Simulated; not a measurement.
**The interstitial O_i (void) in BP (F-43m) at charge −2**

Aim: the structure, spin and electronic states of O_i (void) in BP (F-43m) with charge −2. The model is a cell of 54 host atoms with 1 O put in.

Calculated with an electronic-structure code; plane-wave PAW DFT, r2SCAN; relaxation and single points of a defect supercell at fixed charge in a uniform background.

### Step 1. Starting point

The cell holds 55 atoms: 27 B, 27 P and 1 O. Its edges and angles: a = 9.623 Å, b = 9.623 Å, c = 9.623 Å, α = 60.0°, β = 60.0°, γ = 60.0°. It derives from BP (space group F-43m). Nearest the centre at fractional (0.750, 0.083, 0.750): O55 at 0.00 Å, B41 at 1.96 Å, B5 at 1.96 Å, B37 at 1.96 Å, B47 at 1.96 Å, P52 at 2.27 Å, P36 at 2.27 Å, P54 at 2.27 Å. The cell carries charge −2.

As a file:

```xyz
55
Lattice="0.0000 6.8046 6.8046 6.8046 0.0000 6.8046 6.8046 6.8046 0.0000" Properties=species:S:1:pos:R:3 pbc="T T T"
B     0.0000    0.0000    0.0000
P     3.4023    3.4023    3.4023
B     2.2682    2.2682    0.0000
P     5.6705    5.6705    3.4023
B     4.5364    4.5364    0.0000
P     7.9386    7.9386    3.4023
B     2.2682    0.0000    2.2682
P     5.6705    3.4023    5.6705
B     4.5364    2.2682    2.2682
P     7.9386    5.6705    5.6705
B     6.8046    4.5364    2.2682
P    10.2068    7.9386    5.6705
B     4.5364    0.0000    4.5364
P     7.9386    3.4023    7.9386
B     6.8046    2.2682    4.5364
P    10.2068    5.6705    7.9386
B     9.0727    4.5364    4.5364
P    12.4750    7.9386    7.9386
B     0.0000    2.2682    2.2682
P     3.4023    5.6705    5.6705
B     2.2682    4.5364    2.2682
P     5.6705    7.9386    5.6705
B     4.5364    6.8046    2.2682
P     7.9386   10.2068    5.6705
B     2.2682    2.2682    4.5364
P     5.6705    5.6705    7.9386
B     4.5364    4.5364    4.5364
P     7.9386    7.9386    7.9386
B     6.8046    6.8046    4.5364
P    10.2068   10.2068    7.9386
B     4.5364    2.2682    6.8046
P     7.9386    5.6705   10.2068
B     6.8046    4.5364    6.8046
P    10.2068    7.9386   10.2068
B     9.0727    6.8046    6.8046
P    12.4750   10.2068   10.2068
B     0.0000    4.5364    4.5364
P     3.4023    7.9386    7.9386
B     2.2682    6.8046    4.5364
P     5.6705   10.2068    7.9386
B     4.5364    9.0727    4.5364
P     7.9386   12.4750    7.9386
B     2.2682    4.5364    6.8046
P     5.6705    7.9386   10.2068
B     4.5364    6.8046    6.8046
P     7.9386   10.2068   10.2068
B     6.8046    9.0727    6.8046
P    10.2068   12.4750   10.2068
B     4.5364    4.5364    9.0727
P     7.9386    7.9386   12.4750
B     6.8046    6.8046    9.0727
P    10.2068   10.2068   12.4750
B     9.0727    9.0727    9.0727
P    12.4750   12.4750   12.4750
O     5.6705   10.2068    5.6705
```

Screening for the image-charge correction: ε∞ = 9.31, ε0 = 9.42, computed on the host (DFPT, PBEsol, on the r2SCAN cell), and a cell off the functional's own equilibrium shifts the ionic part.

The cell's shortest repeat is 9.6 Å.

The run is spin-polarised, with the moment locked to 2 μB.

### Step 2. Relaxation, r2SCAN

Each atom starts 0.05 Å or so off its site in a random direction: a symmetric start keeps its symmetry, and would miss off-centre moves and Jahn–Teller distortions. Forces are taken on a 2×2×2 shifted mesh. The cell holds 2 electrons more than the neutral one, with a uniform background that keeps it neutral on the whole. The moment is locked at 2 μB to get this spin state; other moments, where tried, are runs of their own.

File qm2_M2.relax/input.yaml:

```yaml
crystal:
  lattice:
    - [0.0, 2.26818541, 2.26818541]
    - [2.26818541, 0.0, 2.26818541]
    - [2.26818541, 2.26818541, 0.0]
  atoms:
    - { symbol: B, position: [0.0, 0.0, 0.0] }
    - { symbol: P, position: [0.75, 0.75, 0.75] }
  supercell: [3, 3, 3]
  defects: [{ interstitial: { symbol: O, position: [0.75, 0.083333, 0.75] } }]
total_charge: -2
basis:
  ecutwfc: 500
  xc_grid: 2
hamiltonian:
  xc: r2scan
  pseudopotentials: { kind: paw, paw: { folder: soft_1 } }
kpoints:
  mp_grid: { grid: [2, 2, 2], shift: [0.5, 0.5, 0.5] }
magnetization:
  spin_polarized: true
  initial_magnetization: 2
  spin_locking: { lock_magnetization: hard }
scf:
  occupations: { method: fixed }
  max_iter: 100
output:
  forces: true
  charged_corrections: { epsilon: 9.31, static_epsilon: 9.42 }
relax:
  f_tol: 0.02
  max_steps: 80
  random_displacement: { amplitude: 0.05, seed: 9503 }
checkpoint:
  write: "../qm2_M2.relax.run"
  compress: false
  write_wavefunctions: true
  write_every: 100000
```

The run is started by

```console
$ dft run input.yaml --threads 4 --pin off --max-ram 7536MiB --backend cpu --events-out ev --progress --plain --runs-dir out
```

Numbers of over 12 decimals in the logs are rounded to 6 here.

Output:

```text
[... repeated set-up lines and file paths are left out, and long positions are rounded to six places ...]
Warning: This run holds its total moment fixed (magnetization.spin_locking.lock_magnetization: hard) and mixes its density by anderson or broyden (scf.mixing.algorithm, typed or taken by auto). [...]
Engine: dft, aarch64-unknown-linux-gnu
Pseudopotentials: kind: paw
Pseudopotential: B, paw, valence charge 3, recommended cutoff 500 eV (meta_gga), soft_1/B.paw
Pseudopotential: P, paw, valence charge 5, recommended cutoff 500 eV (meta_gga), soft_1/P.paw
Pseudopotential: O, paw, valence charge 6, recommended cutoff 500 eV (meta_gga), soft_1/O.paw
Functional definition: r2SCAN
  parameter k0 = 0.174
  parameter k1 = 0.065
  parameter a1 = 4.9479
  exchange = r2scan_x(k0 = k0, k1 = k1, a1 = a1)
  correlation = r2scan_c
Crystal: 55 atoms, lattice volume = 630.129 Å³
Basis set: ecut = 500 eV, 16049 PW (Γ), exchange–correlation on 144×144×144 points (8 copies of the dense FFT grid, shifted against one another)
Bands: 168, of which v1, the nominal top of the filled ones, is band 112 counted from 1 (111 counted from 0)
Symmetry: 1 space group operations
k-points: 4 of 8 (time reversal used)
Non-local potential: B, projectors of the file, l = 0: 2, l = 1: 2, l = 2: 1
Non-local potential: P, projectors of the file, l = 0: 2, l = 1: 2, l = 2: 1
Non-local potential: O, projectors of the file, l = 0: 2, l = 1: 2, l = 2: 1
PAW form: soft (Blöchl's): semilocal exchange-correlation on the pseudo side does not see the compensation charge
PAW frozen core: B, regenerated for the run's functional (the file was generated under x = pbe(κ = 0.804, μ = 0.219515), c = pbe(β = 0.066725))
PAW frozen core: P, regenerated for the run's functional (the file was generated under x = pbe(κ = 0.804, μ = 0.219515), c = pbe(β = 0.066725))
PAW frozen core: O, regenerated for the run's functional (the file was generated under x = pbe(κ = 0.804, μ = 0.219515), c = pbe(β = 0.066725))
PAW one-centre angular grid: B, 302 points (default); XC on 223 of its mesh's 2233 points in the sphere
PAW one-centre angular grid: P, 302 points (default); XC on 160 Gauss nodes
PAW one-centre angular grid: O, 302 points (default); XC on 160 Gauss nodes
Initial density: superposition of atomic densities (chi_scale 0.1, normalization cell, long waves kept (reshape's long-wave potential 0.60 eV rms))
Starting moments: Σ|m| = 2 μB on 55 of 55 sites
Initial wavefunctions: pseudopotential atomic-orbital guess
Functional: x = r2scan, c = r2scan; τ floored in thin density (d = 2e-4 eV/Å³)
SCF iter   1: F=—  HF=-25306.001451 eV  |F-HF|=—  |Δ(HF+E_count)|=         —  Δρ=6.14e-2 (↑5.84e-2 ↓6.14e-2)  dr2=1.66e2  dr2_τ=2.01e0  dr2_m=2.30e-2  M=2.000 μB ∫|m|=2.000 μB  β_m=1.20  ethr=3.10e-3  ⟨swp⟩=5.8  Hψ=4877  notcnv=0  defer=414
preconditioner: auto → Resta (q_TF=auto, 2.296 Å⁻¹)  ε∞=4.6  [insulator: Δε(μ)=0.003 eV  Ē_g=11.646 eV  n_scr=136 (ndim 8)  ℏωp=22.1 eV  f_vac=0.000  ε∞_Penn≈4.6]
spin=Collinear: Resta preconditioning applied to the charge; magnetization (m = ρ↑ − ρ↓) channel mixes plain (no charge-response kernel on spin).
SCF iter   2: F=—  HF=-25292.917612 eV  |F-HF|=—  |Δ(HF+E_count)|=    1.31e1  Δρ=3.75e-2 (↑3.75e-2 ↓3.58e-2)  dr2=3.10e1  dr2_τ=9.13e-1  dr2_m=3.06e-2  M=2.000 μB ∫|m|=2.002 μB  β_m=1.20  ethr=3.10e-3  ⟨swp⟩=4.9  Hψ=3076  notcnv=0  defer=420  κ⁻¹=1.0e0(r=1)
SCF iter   3: F=—  HF=-25289.537963 eV  |F-HF|=—  |Δ(HF+E_count)|=    3.38e0  Δρ=2.42e-2 (↑2.42e-2 ↓2.31e-2)  dr2=1.32e1  dr2_τ=4.21e-2  dr2_m=4.27e-2  M=2.000 μB ∫|m|=2.006 μB  β_m=1.20  ethr=3.10e-3  ⟨swp⟩=3.5  Hψ=2363  notcnv=0  defer=416  κ⁻¹=1.8e-2(r=2)
SCF iter   4: F=—  HF=-25287.974439 eV  |F-HF|=—  |Δ(HF+E_count)|=    1.56e0  Δρ=1.15e-2 (↑1.15e-2 ↓8.95e-3)  dr2=2.58e0  dr2_τ=2.13e-2  dr2_m=3.64e-2  M=2.000 μB ∫|m|=2.096 μB  β_m=1.20  ethr=3.10e-3  ⟨swp⟩=4.0  Hψ=2383  notcnv=0  defer=405  κ⁻¹=3.3e-3(r=3)
SCF iter   5: F=—  HF=-25287.880187 eV  |F-HF|=—  |Δ(HF+E_count)|=   9.43e-2  Δρ=4.78e-3 (↑4.78e-3 ↓4.63e-3)  dr2=5.35e-1  dr2_τ=2.72e-3  dr2_m=1.04e-3  M=2.000 μB ∫|m|=2.071 μB  β_m=1.20  ethr=1.15e-3  ⟨swp⟩=3.1  Hψ=1845  notcnv=0  defer=428  κ⁻¹=1.1e-3(r=4)
SCF iter   6: F=—  HF=-25287.889663 eV  |F-HF|=—  |Δ(HF+E_count)|=   9.48e-3  Δρ=2.59e-3 (↑2.59e-3 ↓1.97e-3)  dr2=1.54e-1  dr2_τ=1.46e-3  dr2_m=1.50e-3  M=2.000 μB ∫|m|=2.046 μB  β_m=1.20  ethr=2.39e-4  ⟨swp⟩=3.4  Hψ=2125  notcnv=0  defer=432  κ⁻¹=1.4e-4(r=5)
SCF iter   7: F=—  HF=-25287.881934 eV  |F-HF|=—  |Δ(HF+E_count)|=   7.73e-3  Δρ=6.92e-4 (↑6.92e-4 ↓6.44e-4)  dr2=7.09e-3  dr2_τ=1.51e-4  dr2_m=1.57e-4  M=2.000 μB ∫|m|=2.054 μB  β_m=1.20  ethr=6.89e-5  ⟨swp⟩=3.8  Hψ=2063  notcnv=0  defer=432  κ⁻¹=1.8e-5(r=6)
SCF iter   8: F=—  HF=-25287.883771 eV  |F-HF|=—  |Δ(HF+E_count)|=   1.84e-3  Δρ=4.49e-4 (↑4.30e-4 ↓4.49e-4)  dr2=2.60e-3  dr2_τ=6.78e-5  dr2_m=2.75e-5  M=2.000 μB ∫|m|=2.058 μB  β_m=1.20  ethr=3.17e-6  ⟨swp⟩=3.2  Hψ=2091  notcnv=0  defer=432  κ⁻¹=2.7e-6(r=7)
SCF iter   9: F=—  HF=-25287.884916 eV  |F-HF|=—  |Δ(HF+E_count)|=   1.15e-3  Δρ=1.79e-4 (↑1.79e-4 ↓1.60e-4)  dr2=3.42e-4  dr2_τ=5.49e-6  dr2_m=9.24e-6  M=2.000 μB ∫|m|=2.060 μB  β_m=1.20  ethr=1.16e-6  ⟨swp⟩=2.6  Hψ=1872  notcnv=0  defer=432  κ⁻¹=4.6e-7(r=8)
SCF iter  10: F=—  HF=-25287.885108 eV  |F-HF|=—  |Δ(HF+E_count)|=   1.92e-4  Δρ=7.32e-5 (↑7.32e-5 ↓7.10e-5)  dr2=6.61e-5  dr2_τ=7.15e-7  dr2_m=6.09e-7  M=2.000 μB ∫|m|=2.059 μB  β_m=1.20  ethr=1.53e-7  ⟨swp⟩=3.0  Hψ=1882  notcnv=0  defer=432  κ⁻¹=2.5e-6(r=8)
SCF iter  11: F=—  HF=-25287.885141 eV  |F-HF|=—  |Δ(HF+E_count)|=   3.30e-5  Δρ=3.41e-5 (↑1.91e-5 ↓3.41e-5)  dr2=7.79e-6  dr2_τ=1.41e-7  dr2_m=7.24e-7  M=2.000 μB ∫|m|=2.058 μB  β_m=1.20  ethr=4.46e-9  ⟨swp⟩=3.0  Hψ=4398  notcnv=0  κ⁻¹=5.4e-7(r=8)
SCF iter  12: F=—  HF=-25287.885146 eV  |F-HF|=—  |Δ(HF+E_count)|=   4.97e-6  Δρ=2.16e-5 (↑1.18e-5 ↓2.16e-5)  dr2=2.61e-6  dr2_τ=6.51e-8  dr2_m=2.49e-7  M=2.000 μB ∫|m|=2.058 μB  β_m=1.20  ethr=3.48e-9  ⟨swp⟩=5.0  Hψ=3767  notcnv=0  κ⁻¹=5.7e-7(r=8)
SCF iter  13: F=-25287.885149 eV  HF=-25287.885149 eV  |F-HF|=7.29e-7  |Δ(HF+E_count)|=   2.22e-6  Δρ=1.35e-5 (↑8.40e-6 ↓1.35e-5)  dr2=1.19e-6  dr2_τ=1.75e-8  dr2_m=5.15e-8  M=2.000 μB ∫|m|=2.059 μB  ethr=1.16e-9  ⟨swp⟩=5.0  Hψ=3465  notcnv=0
SCF 1 converged in 13 iterations: F = -25287.885149 eV  dr2 = 1.19e-6
  greatest PAW one-centre occupation: 0.906 electrons in one spin orbital (limit 2), on the O atom at site 54 (counted from 0), in its partial waves of l = 0
[...]
SCF iter   3: F=—  HF=-25293.956965 eV  |F-HF|=—  |Δ(HF+E_count)|=   2.47e-5  Δρ=5.44e-5 (↑5.44e-5 ↓5.41e-5)  dr2=4.62e-5  dr2_τ=3.13e-7  dr2_m=1.43e-8  M=2.000 μB ∫|m|=2.042 μB  β_m=1.20  ethr=9.90e-8  ⟨swp⟩=3.0  Hψ=1854  notcnv=0  defer=411  κ⁻¹=9.6e-2(r=2)
SCF iter   4: F=—  HF=-25293.956754 eV  |F-HF|=—  |Δ(HF+E_count)|=   2.11e-4  Δρ=1.90e-5 (↑1.90e-5 ↓1.88e-5)  dr2=6.22e-6  dr2_τ=2.66e-8  dr2_m=6.41e-9  M=2.000 μB ∫|m|=2.042 μB  β_m=1.20  ethr=2.06e-8  ⟨swp⟩=2.0  Hψ=1732  notcnv=0  defer=409  κ⁻¹=1.9e-3(r=3)
SCF iter   5: F=—  HF=-25293.956755 eV  |F-HF|=—  |Δ(HF+E_count)|=   9.66e-7  Δρ=4.70e-6 (↑4.30e-6 ↓4.70e-6)  dr2=3.60e-7  dr2_τ=3.53e-9  dr2_m=6.03e-9  M=2.000 μB ∫|m|=2.042 μB  β_m=1.20  ethr=2.78e-9  ⟨swp⟩=2.4  Hψ=1854  notcnv=0  defer=409  κ⁻¹=1.5e-4(r=4)
SCF iter   6: F=—  HF=-25293.956755 eV  |F-HF|=—  |Δ(HF+E_count)|=   1.17e-7  Δρ=2.50e-6 (↑2.49e-6 ↓2.50e-6)  dr2=1.21e-7  dr2_τ=7.12e-10  dr2_m=5.36e-10  M=2.000 μB ∫|m|=2.042 μB  β_m=1.20  ethr=4.46e-11  ⟨swp⟩=5.0  Hψ=3769  notcnv=0  κ⁻¹=5.9e-5(r=5)
SCF iter   7: F=—  HF=-25293.956755 eV  |F-HF|=—  |Δ(HF+E_count)|=   3.91e-8  Δρ=9.70e-7 (↑9.70e-7 ↓9.19e-7)  dr2=1.91e-8  dr2_τ=1.45e-10  dr2_m=4.39e-10  M=2.000 μB ∫|m|=2.042 μB  β_m=1.20  ethr=4.46e-11  ⟨swp⟩=4.5  Hψ=3437  notcnv=0  κ⁻¹=1.1e-5(r=6)
SCF iter   8: F=-25293.956755 eV  HF=-25293.956755 eV  |F-HF|=2.36e-10  |Δ(HF+E_count)|=   8.95e-9  Δρ=3.98e-7 (↑3.51e-7 ↓3.98e-7)  dr2=2.82e-9  dr2_τ=2.95e-11  dr2_m=8.62e-11  M=2.000 μB ∫|m|=2.042 μB  ethr=8.51e-12  ⟨swp⟩=3.5  Hψ=2976  notcnv=0
SCF 16 converged in 8 iterations: F = -25293.956755 eV  dr2 = 2.82e-9
relax step  16: F+E_penalty+E_count = -25293.95675512 eV  Δ(F+E_penalty+E_count) = -8.983e-4 eV  max|allowed force component| = 9.872e-3 eV/Å  Δτ_max = 0.0048 Å  (8 SCF iters, accepted)
NSCF: frozen V_eff on 4 k-points
the band table was solved once a step of the walk had ended and its energy, with any forces and stress, was formed, with the checks that follow a solve (8073 applications of the Hamiltonian). They found nothing against the state; [...]
iter 1 solved again at ethr=1.26e-12 eV; its pass at ethr=3.10e-3 eV (dr2=2.82e-9 eV) is discarded
SCF iter   1: F=—  HF=-25293.956755 eV  |F-HF|=—  |Δ(HF+E_count)|=         —  Δρ=3.98e-7 (↑3.50e-7 ↓3.98e-7)  dr2=2.81e-9  dr2_τ=2.95e-11  dr2_m=8.63e-11  M=2.000 μB ∫|m|=2.042 μB  β_m=1.20  ethr=1.26e-12  ⟨swp⟩=2.9  Hψ=4597  notcnv=0
SCF iter   2: F=-25293.956755 eV  HF=-25293.956755 eV  |F-HF|=4.51e-10  |Δ(HF+E_count)|=  2.84e-10  Δρ=2.71e-7 (↑2.71e-7 ↓2.66e-7)  dr2=1.51e-9  dr2_τ=1.15e-11  dr2_m=7.07e-12  M=2.000 μB ∫|m|=2.042 μB  ethr=1.26e-12  ⟨swp⟩=2.4  Hψ=2275  notcnv=0
SCF 17 converged in 2 iterations: F = -25293.956755 eV  dr2 = 1.51e-9
NSCF: frozen V_eff on 4 k-points
the band table was solved once a step of the walk had ended and its energy, with any forces and stress, was formed, with the checks that follow a solve (4928 applications of the Hamiltonian). They found nothing against the state; [...]
SCF converged after 2 iterations
Stability not checked: this state was not tested for a lower state beside it, because the mixer in use, unlike msr1, does not test its closes by its own steps (another_mixer; see scf.mixing.algorithm and scf.lower_state_search)
Magnetization: 2.0000 μB (113.0000 up, 111.0000 down)
Absolute magnetization: 2.0440 μB (∫|ρ↑−ρ↓|, with the PAW one-centre terms)
Spin contamination: 0.0037 ħ² per cell (⟨S²⟩ above its minimum at these occupations)
Per-site moments (μB) at R_I (Å): [(0.011341, 0.810211), (0.013784, 0.793797), (0.00993923, 0.808947), [... 52 left out ...]
Free energy (F): -25293.956755 eV
Harris-Foulkes:  -25293.956755 eV  (|F-HF|=4.51e-10)
Internal energy: -25293.956755 eV  (E = F + TS)
E sigma→0 (E₀):  -25293.956755 eV
Fermi energy:    11.235218 (↑ 11.458909, ↓ 9.049215) eV
--- Per-component energies (eV) ---
  E_band       = 534.487075
  E_kinetic    = 3488.573908
  E_local      = -2181.978712  (includes V_loc(G=0)·N_el)
  E_nonlocal   = 1108.982995
  E_hartree    = 693.492790
  E_xc         = -2839.612410
  E_vxc        = -3085.673247  (∫ρ·V_xc dr)
  E_paw        = -17600.154725  (= ΣΔE_a)
  E_vpaw       = -324.940599  (= ΣTr[D̂ρ^β])
  E_aug_tail   = 0.000290  (compensation charges beyond the density's cutoff)
  E_vtau       = 142.536839  (kinetic-family band-sum trace: ∫τ·v_τ [+ j·A + Jᵃ·Aᵃ] dr)
  E_ewald      = -7960.278269
  E_core_change = -2.982622  (= ΣΔE_core)
  E_smearing   = -0.000000  (= −TS)
  E_closure    = 0.000000  (closes the sum)
  E_deformation_potential = -32.806282  (in the stress; not in F)
  Σ components = -25293.956755   (vs F -25293.956755, Δ=0.00e0)
--- Forces (eV/Å), atoms counted from 1 ---
  atom   1  B     -0.00068721     0.00003247     0.00119994
  atom   2  P      0.00275784    -0.00378589    -0.00301493
  [... 2 atoms left out ...]
  atom   5  B      0.00049991     0.00086535    -0.00022326
  [... 16 atoms left out ...]
  atom  22  P      0.00360102     0.00289814     0.00182104
  [... 1 atom left out ...]
  atom  24  P     -0.00979704     0.00195814     0.00517558
  [... 11 atoms left out ...]
  atom  36  P     -0.00056431    -0.00188344    -0.00005495
  atom  37  B      0.00321857    -0.00034525    -0.00180123
  [... 3 atoms left out ...]
  atom  41  B     -0.00086987    -0.00089706     0.00003320
  [... 5 atoms left out ...]
  atom  47  B     -0.00410236    -0.00290250     0.00345230
  [... 4 atoms left out ...]
  atom  52  P     -0.00031145     0.00040369     0.00097323
  [... 1 atom left out ...]
  atom  54  P      0.00025611    -0.00065087     0.00134798
  atom  55  O      0.00930031    -0.00143116    -0.00518003
  max |Σ_I F_I| component: 4.47e-3 eV/Å
--- Charged-cell corrections in eV (Makov–Payne, q = -2.000 e, ε = 9.420) ---
  F (periodic)     = -25293.956755  (uncorrected; the corrections below are reported, never added to it)
  E_corr1          = +1.029977  (monopole, q²α_M/2εL)
  F Makov-Payne    = -25292.926779  (F + E_corr1; no measured alignment; for a localised charge, not one spread in a band: unchecked)
  no potential alignment in this run, which stands beside a crystal: run the host's input off dft write-host-input, and read the two finished runs by dft place-levels (neither reads a slab, a wire or a sheet, whose cell leaves a vacuum)
--- Band table (eV; the first three rows and the last of 8) ---
  k-point 0 ↑: bands = ["-13.6585", "-6.8611", "-5.8832", "-5.5586", [... 160 left out ...] "16.1793", "16.6689", "16.7702", "16.8061"]
  k-point 1 ↑: bands = ["-13.6585", "-6.6122", "-6.1782", "-5.8685", [... 160 left out ...] "15.8798", "15.9045", "15.9396", "15.9616"]
  [... further k-points left out ...]
--- Relaxed structure (16 steps of the walk, 14 accepted, 0 SCFs on fresh bases) ---
  F+E_penalty+E_count = -25293.95675512 eV   max|allowed force component| = 9.872e-3 eV/Å
  atoms:
    - { symbol: B, position: [-0.000874, -0.000669, -0.001527] }
    - { symbol: P, position: [0.258674, 0.245962, 0.244025] }
    [... 2 atoms left out ...]
    - { symbol: B, position: [-0.000468, 0.002106, 0.662244] }
    [... 16 atoms left out ...]
    - { symbol: P, position: [0.585272, 0.250155, 0.573327] }
    [... 1 atom left out ...]
    - { symbol: P, position: [0.566578, 0.224326, 0.978480] }
    [... 11 atoms left out ...]
    - { symbol: P, position: [0.583510, 0.915567, 0.918819] }
    - { symbol: B, position: [0.662892, -0.018545, 0.020943] }
    [... 3 atoms left out ...]
    - { symbol: B, position: [0.667419, 0.000209, 0.667277] }
    [... 5 atoms left out ...]
    - { symbol: B, position: [0.687792, 0.338896, 0.626945] }
    [... 4 atoms left out ...]
    - { symbol: P, position: [0.917193, 0.916031, 0.580868] }
    [... 1 atom left out ...]
    - { symbol: P, position: [0.913179, 0.917343, 0.915990] }
    - { symbol: O, position: [0.691302, 0.241421, 0.790679] }
```

It took 15 min on 4 threads of Arm Neoverse V1, shared host; peak memory 3.6 GiB.

The steps of the relaxation:

```tsv
step	energy less that of the first step (eV)	largest force component (eV/Å)
1	0.0000	1.9227
2	-1.3511	0.9376
3	-1.9168	1.0926
4	-2.2375	1.3005
5	-2.6952	1.4560
6	-3.5439	2.2704
7	-4.6608	2.2529
8	-5.6518	1.4499
9	-5.9894	0.9725
10	-6.0100	1.2979
11	-6.0672	0.1972
12	-6.0707	0.0543
13	-6.0707	0.0578
14	-6.0707	0.0543
15	-6.0707	0.0578
16	-6.0716	0.0099
```

Relaxation steps 13, 15 were tried and not accepted.

The atoms that moved most (Å, from the sites as typed, ahead of the random displacement, the mean shift of all atoms taken out):

```tsv
atom	dx	dy	dz	length
O55	1.352	-0.123	0.671	1.515
P24	0.246	0.307	-0.294	0.491
B47	-0.232	-0.127	0.176	0.318
P40	-0.170	-0.070	0.134	0.228
B37	0.016	0.117	-0.157	0.197
B9	-0.126	-0.025	0.084	0.153
P32	-0.011	0.083	-0.088	0.121
B43	0.086	0.076	-0.035	0.120
```

The largest force component ends at 0.0099 eV/Å, within the tolerance of 0.02 eV/Å. The energy fell by 6.07 eV, counted from the randomly displaced start.

Neighbours of O55 at the end:

```tsv
atom	distance (Å)
B47	1.381
P24	1.570
P40	2.306
B37	2.404
B43	2.554
P22	2.701
P54	2.810
B5	2.825
P28	2.825
```

Among the bonds that opened: P24–B47 1.96 to 2.76 Å.

Among the atoms that came to bonding distance: P24–O55 1.57 Å (from 2.27); B47–O55 1.38 Å (from 1.96).

(Part 1 of 2 ends here.)

[Logs are printed without paths, hosts, clocks, repeated set-up lines and the standing remarks that a program may print on its own settings, such as how far it seeks lower states.]

[Hosts, paths, dates, database ids (printed as entryN), source tags and the programs' standing remarks are cut or masked in the printed files.]

[A defect's name tells the site on which it was built; relaxed atoms can leave that site.]

[For some hosts the program warned that the k-mesh of the response run may be too coarse for force constants and the static dielectric constant; such warnings are not shown here.]
